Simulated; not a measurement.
## Cu_Al in AlN (P6_3mc), charge 0

How does the lattice of AlN (P6_3mc) respond to Cu_Al at charge 0, and which states lie at the filling edge? The model is a cell of 72 host atoms with 1 Al taken out and 1 Cu put in.

Main program and level: unnamed code; plane-wave PAW DFT, r2SCAN; relaxation and single points of a defect supercell.

### 1. The structure

The cell holds 72 atoms: 35 Al, 36 N and 1 Cu. Its edges and angles: a = 9.320 Å, b = 9.320 Å, c = 9.956 Å, α = 90.0°, β = 90.0°, γ = 120.0°. It derives from AlN (space group P6_3mc). Nearest the centre at fractional (0.444, 0.556, 0.500): Cu34 at 0.00 Å, N11 at 1.89 Å, N43 at 1.89 Å, N35 at 1.89 Å, N40 at 1.90 Å, Al9 at 3.07 Å, Al13 at 3.07 Å, Al41 at 3.07 Å.

As a file:

```xyz
72
Lattice="9.3196 0.0000 0.0000 -4.6598 8.0710 0.0000 0.0000 0.0000 9.9565" Properties=species:S:1:pos:R:3 pbc="T T T"
Al    1.5533    0.8968    2.4852
Al    0.0000    1.7936    4.9743
N     1.5533    0.8968    4.3848
N     0.0000    1.7936    1.8957
Al    1.5533    0.8968    7.4634
Al    0.0000    1.7936    9.9525
N     1.5533    0.8968    9.3631
N     0.0000    1.7936    6.8739
Al    0.0000    3.5871    2.4852
Al   -1.5533    4.4839    4.9743
N     0.0000    3.5871    4.3848
N    -1.5533    4.4839    1.8957
Al    0.0000    3.5871    7.4634
Al   -1.5533    4.4839    9.9525
N     0.0000    3.5871    9.3631
N    -1.5533    4.4839    6.8739
Al   -1.5533    6.2774    2.4852
Al   -3.1065    7.1742    4.9743
N    -1.5533    6.2774    4.3848
N    -3.1065    7.1742    1.8957
Al   -1.5533    6.2774    7.4634
Al   -3.1065    7.1742    9.9525
N    -1.5533    6.2774    9.3631
N    -3.1065    7.1742    6.8739
Al    4.6598    0.8968    2.4852
Al    3.1065    1.7936    4.9743
N     4.6598    0.8968    4.3848
N     3.1065    1.7936    1.8957
Al    4.6598    0.8968    7.4634
Al    3.1065    1.7936    9.9525
N     4.6598    0.8968    9.3631
N     3.1065    1.7936    6.8739
Al    3.1065    3.5871    2.4852
Cu    1.5533    4.4839    4.9743
N     3.1065    3.5871    4.3848
N     1.5533    4.4839    1.8957
Al    3.1065    3.5871    7.4634
Al    1.5533    4.4839    9.9525
N     3.1065    3.5871    9.3631
N     1.5533    4.4839    6.8739
Al    1.5533    6.2774    2.4852
Al    0.0000    7.1742    4.9743
N     1.5533    6.2774    4.3848
N     0.0000    7.1742    1.8957
Al    1.5533    6.2774    7.4634
Al    0.0000    7.1742    9.9525
N     1.5533    6.2774    9.3631
N     0.0000    7.1742    6.8739
Al    7.7663    0.8968    2.4852
Al    6.2130    1.7936    4.9743
N     7.7663    0.8968    4.3848
N     6.2130    1.7936    1.8957
Al    7.7663    0.8968    7.4634
Al    6.2130    1.7936    9.9525
N     7.7663    0.8968    9.3631
N     6.2130    1.7936    6.8739
Al    6.2130    3.5871    2.4852
Al    4.6598    4.4839    4.9743
N     6.2130    3.5871    4.3848
N     4.6598    4.4839    1.8957
Al    6.2130    3.5871    7.4634
Al    4.6598    4.4839    9.9525
N     6.2130    3.5871    9.3631
N     4.6598    4.4839    6.8739
Al    4.6598    6.2774    2.4852
Al    3.1065    7.1742    4.9743
N     4.6598    6.2774    4.3848
N     3.1065    7.1742    1.8957
Al    4.6598    6.2774    7.4634
Al    3.1065    7.1742    9.9525
N     4.6598    6.2774    9.3631
N     3.1065    7.1742    6.8739
```

Screening for the image-charge correction: ε∞ = (4.49, 4.49, 4.72), ε0 = (8.15, 8.15, 9.65), computed on the host (DFPT, PBEsol, on the r2SCAN cell), and a cell off the functional's own equilibrium shifts the ionic part.

The cell's shortest repeat is 9.3 Å.

### 2. Relaxing the atoms, r2SCAN

Random displacements of about 0.05 Å break the site symmetry at the start, so that the relaxation can reach a distorted minimum if there is one. Forces are taken at one point at (¼, ¼, ¼).

q0.relax/input.yaml reads:

```yaml
crystal:
  lattice:
    - [9.31956554, 9.0e-08, 0.0]
    - [-4.65978284, 8.07098046, 0.0]
    - [0.0, 0.0, 9.95647772]
  atoms:
    - { symbol: Al, position: [0.22222222, 0.11111111, 0.24960167] }
    - { symbol: Al, position: [0.11111111, 0.22222222, 0.49960167] }
    - { symbol: "N", position: [0.22222222, 0.11111111, 0.44039833] }
    - { symbol: "N", position: [0.11111111, 0.22222222, 0.19039833] }
    - { symbol: Al, position: [0.22222222, 0.11111111, 0.74960167] }
    - { symbol: Al, position: [0.11111111, 0.22222222, 0.99960167] }
    - { symbol: "N", position: [0.22222222, 0.11111111, 0.94039833] }
    - { symbol: "N", position: [0.11111111, 0.22222222, 0.69039833] }
    - { symbol: Al, position: [0.22222222, 0.44444444, 0.24960167] }
    - { symbol: Al, position: [0.11111111, 0.55555556, 0.49960167] }
    - { symbol: "N", position: [0.22222222, 0.44444444, 0.44039833] }
    - { symbol: "N", position: [0.11111111, 0.55555556, 0.19039833] }
    - { symbol: Al, position: [0.22222222, 0.44444444, 0.74960167] }
    - { symbol: Al, position: [0.11111111, 0.55555556, 0.99960167] }
    - { symbol: "N", position: [0.22222222, 0.44444444, 0.94039833] }
    - { symbol: "N", position: [0.11111111, 0.55555556, 0.69039833] }
    - { symbol: Al, position: [0.22222222, 0.77777778, 0.24960167] }
    - { symbol: Al, position: [0.11111111, 0.88888889, 0.49960167] }
    - { symbol: "N", position: [0.22222222, 0.77777778, 0.44039833] }
    - { symbol: "N", position: [0.11111111, 0.88888889, 0.19039833] }
    - { symbol: Al, position: [0.22222222, 0.77777778, 0.74960167] }
    - { symbol: Al, position: [0.11111111, 0.88888889, 0.99960167] }
    - { symbol: "N", position: [0.22222222, 0.77777778, 0.94039833] }
    - { symbol: "N", position: [0.11111111, 0.88888889, 0.69039833] }
    - { symbol: Al, position: [0.55555556, 0.11111111, 0.24960167] }
    - { symbol: Al, position: [0.44444444, 0.22222222, 0.49960167] }
    - { symbol: "N", position: [0.55555556, 0.11111111, 0.44039833] }
    - { symbol: "N", position: [0.44444444, 0.22222222, 0.19039833] }
    - { symbol: Al, position: [0.55555556, 0.11111111, 0.74960167] }
    - { symbol: Al, position: [0.44444444, 0.22222222, 0.99960167] }
    - { symbol: "N", position: [0.55555556, 0.11111111, 0.94039833] }
    - { symbol: "N", position: [0.44444444, 0.22222222, 0.69039833] }
    - { symbol: Al, position: [0.55555556, 0.44444444, 0.24960167] }
    - { symbol: Cu, position: [0.44444444, 0.55555556, 0.49960167] }
    - { symbol: "N", position: [0.55555556, 0.44444444, 0.44039833] }
    - { symbol: "N", position: [0.44444444, 0.55555556, 0.19039833] }
    - { symbol: Al, position: [0.55555556, 0.44444444, 0.74960167] }
    - { symbol: Al, position: [0.44444444, 0.55555556, 0.99960167] }
    - { symbol: "N", position: [0.55555556, 0.44444444, 0.94039833] }
    - { symbol: "N", position: [0.44444444, 0.55555556, 0.69039833] }
    - { symbol: Al, position: [0.55555556, 0.77777778, 0.24960167] }
    - { symbol: Al, position: [0.44444444, 0.88888889, 0.49960167] }
    - { symbol: "N", position: [0.55555556, 0.77777778, 0.44039833] }
    - { symbol: "N", position: [0.44444444, 0.88888889, 0.19039833] }
    - { symbol: Al, position: [0.55555556, 0.77777778, 0.74960167] }
    - { symbol: Al, position: [0.44444444, 0.88888889, 0.99960167] }
    - { symbol: "N", position: [0.55555556, 0.77777778, 0.94039833] }
    - { symbol: "N", position: [0.44444444, 0.88888889, 0.69039833] }
    - { symbol: Al, position: [0.88888889, 0.11111111, 0.24960167] }
    - { symbol: Al, position: [0.77777778, 0.22222222, 0.49960167] }
    - { symbol: "N", position: [0.88888889, 0.11111111, 0.44039833] }
    - { symbol: "N", position: [0.77777778, 0.22222222, 0.19039833] }
    - { symbol: Al, position: [0.88888889, 0.11111111, 0.74960167] }
    - { symbol: Al, position: [0.77777778, 0.22222222, 0.99960167] }
    - { symbol: "N", position: [0.88888889, 0.11111111, 0.94039833] }
    - { symbol: "N", position: [0.77777778, 0.22222222, 0.69039833] }
    - { symbol: Al, position: [0.88888889, 0.44444444, 0.24960167] }
    - { symbol: Al, position: [0.77777778, 0.55555556, 0.49960167] }
    - { symbol: "N", position: [0.88888889, 0.44444444, 0.44039833] }
    - { symbol: "N", position: [0.77777778, 0.55555556, 0.19039833] }
    - { symbol: Al, position: [0.88888889, 0.44444444, 0.74960167] }
    - { symbol: Al, position: [0.77777778, 0.55555556, 0.99960167] }
    - { symbol: "N", position: [0.88888889, 0.44444444, 0.94039833] }
    - { symbol: "N", position: [0.77777778, 0.55555556, 0.69039833] }
    - { symbol: Al, position: [0.88888889, 0.77777778, 0.24960167] }
    - { symbol: Al, position: [0.77777778, 0.88888889, 0.49960167] }
    - { symbol: "N", position: [0.88888889, 0.77777778, 0.44039833] }
    - { symbol: "N", position: [0.77777778, 0.88888889, 0.19039833] }
    - { symbol: Al, position: [0.88888889, 0.77777778, 0.74960167] }
    - { symbol: Al, position: [0.77777778, 0.88888889, 0.99960167] }
    - { symbol: "N", position: [0.88888889, 0.77777778, 0.94039833] }
    - { symbol: "N", position: [0.77777778, 0.88888889, 0.69039833] }
  host:
    repeats: [3, 3, 2]
    atoms:
      - { symbol: Al, position: [0.66666667, 0.33333333, 0.49920333] }
      - { symbol: Al, position: [0.33333333, 0.66666667, 0.99920333] }
      - { symbol: "N", position: [0.66666667, 0.33333333, 0.88079667] }
      - { symbol: "N", position: [0.33333333, 0.66666667, 0.38079667] }
basis:
  ecutwfc: 500
  xc_grid: 2
hamiltonian:
  xc: r2scan
  pseudopotentials: { kind: paw, paw: { folder: soft_1 } }
kpoints:
  mp_grid: { grid: [1, 1, 1], shift: [0.25, 0.25, 0.25] }
scf:
  occupations: { method: fixed }
  max_iter: 60
output:
  forces: true
  charged_corrections:
    epsilon: [4.49, 4.49, 4.72]
    static_epsilon: [8.15, 8.15, 9.65]
    defect_position: [0.444444, 0.555556, 0.499602]
relax:
  f_tol: 0.02
  max_steps: 80
  random_displacement: { amplitude: 0.05, seed: 9280 }
checkpoint:
  write: "../q0.relax.run"
  compress: false
  write_wavefunctions: true
  write_every: 100000
```

Started as:

```
$ dft run input.yaml --threads 4 --pin off --max-ram 15073MiB --backend cpu --events-out ev --progress --plain --runs-dir out
```

Numbers of over 12 decimals in the logs are rounded to 6 here.

The log of the run:

```text
[... repeated set-up lines and file paths are left out, and long positions are rounded to six places ...]
Engine: dft, x86_64-unknown-linux-gnu
Pseudopotentials: kind: paw
Pseudopotential: Al, paw, valence charge 3, recommended cutoff 500 eV (meta_gga), soft_1/Al.paw
Pseudopotential: N, paw, valence charge 5, recommended cutoff 500 eV (meta_gga), soft_1/N.paw
Pseudopotential: Cu, paw, valence charge 19, recommended cutoff 500 eV (meta_gga), soft_1/Cu.paw
Functional definition: r2SCAN
  parameter k0 = 0.174
  parameter k1 = 0.065
  parameter a1 = 4.9479
  exchange = r2scan_x(k0 = k0, k1 = k1, a1 = a1)
  correlation = r2scan_c
Crystal: 72 atoms, lattice volume = 748.907 Å³
Basis set: ecut = 500 eV, 18913 PW (Γ), exchange–correlation on 144×144×150 points (8 copies of the dense FFT grid, shifted against one another)
Bands: 224, of which v1, the nominal top of the filled ones, is band 152 counted from 1 (151 counted from 0)
Symmetry: 1 space group operations
k-points: 1
Non-local potential: Al, projectors of the file, l = 0: 2, l = 1: 2, l = 2: 1
Non-local potential: N, projectors of the file, l = 0: 2, l = 1: 2, l = 2: 1
Non-local potential: Cu, projectors of the file, l = 0: 3, l = 1: 2, l = 2: 3, l = 3: 1
PAW form: soft (Blöchl's): semilocal exchange-correlation on the pseudo side does not see the compensation charge
PAW frozen core: Al, regenerated for the run's functional (the file was generated under x = pbe(κ = 0.804, μ = 0.219515), c = pbe(β = 0.066725))
PAW frozen core: N, regenerated for the run's functional (the file was generated under x = pbe(κ = 0.804, μ = 0.219515), c = pbe(β = 0.066725))
PAW frozen core: Cu, regenerated for the run's functional (the file was generated under x = pbe(κ = 0.804, μ = 0.219515), c = pbe(β = 0.066725))
PAW one-centre angular grid: Al, 302 points (default); XC on 160 Gauss nodes
PAW one-centre angular grid: N, 302 points (default); XC on 160 Gauss nodes
PAW one-centre angular grid: Cu, 590 points (default); XC on 160 Gauss nodes
Initial density: superposition of atomic densities (chi_scale 0.1, normalization cell, long waves kept (reshape's long-wave potential 0.26 eV rms))
Initial wavefunctions: pseudopotential atomic-orbital guess
Functional: x = r2scan, c = r2scan; τ floored in thin density (d = 2e-4 eV/Å³)
SCF iter   1: F=—  HF=-39543.304585 eV  |F-HF|=—  |Δ(HF+E_count)|=         —  Δρ=1.34e-1  dr2=1.64e2  dr2_τ=1.87e1  ethr=3.10e-3  ⟨swp⟩=5.0  Hψ=695  notcnv=0  defer=70
preconditioner: auto → Resta (q_TF=auto, 2.348 Å⁻¹)  ε∞=3.4  [insulator: Δε(μ)=0.229 eV  Ē_g=15.092 eV  n_scr=162 (ndim 8)  ℏωp=23.3 eV  f_vac=0.000  ε∞_Penn≈3.4]
SCF iter   2: F=—  HF=-39504.877400 eV  |F-HF|=—  |Δ(HF+E_count)|=    3.84e1  Δρ=5.90e-2  dr2=1.87e1  dr2_τ=3.55e0  ethr=3.10e-3  ⟨swp⟩=5.0  Hψ=394  notcnv=0  defer=68
SCF iter   3: F=—  HF=-39511.106826 eV  |F-HF|=—  |Δ(HF+E_count)|=    6.23e0  Δρ=5.83e-2  dr2=1.94e1  dr2_τ=8.06e-1  ethr=3.10e-3  ⟨swp⟩=4.0  Hψ=505  notcnv=0  defer=68
SCF iter   4: F=—  HF=-39508.355609 eV  |F-HF|=—  |Δ(HF+E_count)|=    2.75e0  Δρ=3.48e-2  dr2=4.97e0  dr2_τ=1.62e-1  ethr=3.10e-3  ⟨swp⟩=4.0  Hψ=397  notcnv=0  defer=65
SCF iter   5: F=—  HF=-39508.643187 eV  |F-HF|=—  |Δ(HF+E_count)|=   2.88e-1  Δρ=2.44e-2  dr2=4.12e0  dr2_τ=2.53e-1  ethr=1.64e-3  ⟨swp⟩=2.0  Hψ=387  notcnv=0  defer=69
SCF iter   6: F=—  HF=-39508.163101 eV  |F-HF|=—  |Δ(HF+E_count)|=   4.80e-1  Δρ=1.13e-2  dr2=6.77e-1  dr2_τ=4.70e-2  ethr=1.36e-3  ⟨swp⟩=2.0  Hψ=238  notcnv=0  defer=69
SCF iter   7: F=—  HF=-39508.129685 eV  |F-HF|=—  |Δ(HF+E_count)|=   3.34e-2  Δρ=9.43e-3  dr2=6.04e-1  dr2_τ=4.29e-2  ethr=2.23e-4  ⟨swp⟩=2.0  Hψ=162  notcnv=0  defer=69
SCF iter   8: F=—  HF=-39508.146531 eV  |F-HF|=—  |Δ(HF+E_count)|=   1.68e-2  Δρ=1.68e-2  dr2=1.31e0  dr2_τ=5.33e-2  ethr=1.99e-4  ⟨swp⟩=2.0  Hψ=160  notcnv=0  defer=66  recentre
SCF iter   9: F=—  HF=-39508.124886 eV  |F-HF|=—  |Δ(HF+E_count)|=   2.16e-2  Δρ=7.83e-3  dr2=3.87e-1  dr2_τ=5.84e-3  ethr=1.99e-4  ⟨swp⟩=1.0  Hψ=159  notcnv=0  defer=65
SCF iter  10: F=—  HF=-39508.130110 eV  |F-HF|=—  |Δ(HF+E_count)|=   5.22e-3  Δρ=7.95e-3  dr2=3.52e-1  dr2_τ=7.17e-3  ethr=1.27e-4  ⟨swp⟩=2.0  Hψ=160  notcnv=0  defer=65
[...]
SCF iter  51: F=—  HF=-39508.113860 eV  |F-HF|=—  |Δ(HF+E_count)|=   5.75e-3  Δρ=1.62e-2  dr2=1.33e0  dr2_τ=4.18e-2  ethr=3.49e-6  ⟨swp⟩=1.0  Hψ=159  notcnv=0  defer=65  recentre
SCF iter  52: F=—  HF=-39508.107848 eV  |F-HF|=—  |Δ(HF+E_count)|=   6.01e-3  Δρ=4.35e-3  dr2=9.10e-2  dr2_τ=1.48e-3  ethr=3.49e-6  ⟨swp⟩=2.0  Hψ=160  notcnv=0  defer=65
SCF iter  53: F=—  HF=-39508.108318 eV  |F-HF|=—  |Δ(HF+E_count)|=   4.70e-4  Δρ=2.00e-3  dr2=1.89e-2  dr2_τ=4.05e-4  ethr=3.49e-6  ⟨swp⟩=1.0  Hψ=159  notcnv=0  defer=65
SCF iter  54: F=—  HF=-39508.108533 eV  |F-HF|=—  |Δ(HF+E_count)|=   2.15e-4  Δρ=4.06e-3  dr2=8.43e-2  dr2_τ=2.51e-3  ethr=3.49e-6  ⟨swp⟩=1.0  Hψ=159  notcnv=0  defer=65  recentre
SCF iter  55: F=—  HF=-39508.108462 eV  |F-HF|=—  |Δ(HF+E_count)|=   7.09e-5  Δρ=4.06e-3  dr2=8.50e-2  dr2_τ=2.60e-3  ethr=3.49e-6  ⟨swp⟩=1.0  Hψ=159  notcnv=0  defer=65
SCF iter  56: F=—  HF=-39508.109602 eV  |F-HF|=—  |Δ(HF+E_count)|=   1.14e-3  Δρ=4.70e-3  dr2=1.16e-1  dr2_τ=3.55e-3  ethr=3.49e-6  ⟨swp⟩=1.0  Hψ=159  notcnv=0  defer=65
SCF iter  57: F=—  HF=-39508.108656 eV  |F-HF|=—  |Δ(HF+E_count)|=   9.46e-4  Δρ=4.07e-3  dr2=8.59e-2  dr2_τ=2.65e-3  ethr=3.49e-6  ⟨swp⟩=1.0  Hψ=159  notcnv=0  defer=65
SCF iter  58: F=—  HF=-39508.109111 eV  |F-HF|=—  |Δ(HF+E_count)|=   4.55e-4  Δρ=4.40e-3  dr2=1.02e-1  dr2_τ=3.18e-3  ethr=3.49e-6  ⟨swp⟩=1.0  Hψ=387  notcnv=0
SCF iter  59: F=—  HF=-39508.107920 eV  |F-HF|=—  |Δ(HF+E_count)|=   1.19e-3  Δρ=3.53e-3  dr2=6.47e-2  dr2_τ=2.00e-3  ethr=3.49e-6  ⟨swp⟩=1.0  Hψ=387  notcnv=0
SCF iter  60: F=—  HF=-39508.107337 eV  |F-HF|=—  |Δ(HF+E_count)|=   5.83e-4  Δρ=2.00e-3  dr2=2.01e-2  dr2_τ=6.43e-4  ethr=3.49e-6  ⟨swp⟩=1.0  Hψ=387  notcnv=0
Error: did not converge after 60 iterations: dr2 = 2.01e-2 (threshold 1.00e-5), under the density mixer `msr1`, which `scf.mixing.algorithm: auto` chose by the deck's other keys (type `scf.mixing.algorithm: msr1` to keep it); [...]
```

Elapsed: 52 s, on 4 threads of Intel Xeon Platinum 8375C at 2.90GHz (Ice Lake), shared host; peak memory 1.6 GiB.

Residual by cycle:

cycle, log10 residual and a bar from the least value:
```
        1        2.2 ##############################
        6       -0.2 ############
       12       -0.6 ########
       17       -1.1 #####
       22       -0.4 ##########
       28       -0.7 ########
       33       -1.1 #####
       39       -0.8 #######
       44       -1.1 ####
       49       -0.7 #######
       55       -1.1 #####
       60       -1.7
```

No converged result was reached; the numbers in the log don't describe the system.

After 60 cycles the residual stands at 0.020, against 1.1 at cycle 31 and a least value of 0.011. The cap of 60 cycles in the input ended the loop.

The program's message: “Error: did not converge after 60 iterations: dr2 = 2.01e-2 (threshold 1.00e-5), under the density mixer `msr1`, which `scf.mixing.algorithm: auto` chose by the deck's other keys (type `scf.mixing.algo …”

(Continued in part 2 of 3.)

[Logs are printed without paths, hosts, clocks, repeated set-up lines and the standing remarks that a program may print on its own settings, such as how far it seeks lower states.]

[Hosts, paths, dates, database ids (printed as entryN), source tags and the programs' standing remarks are cut or masked in the printed files.]

[A defect's name tells the site on which it was built; relaxed atoms can leave that site.]

[For some hosts the program warned that the k-mesh of the response run may be too coarse for force constants and the static dielectric constant; such warnings are not shown here.]
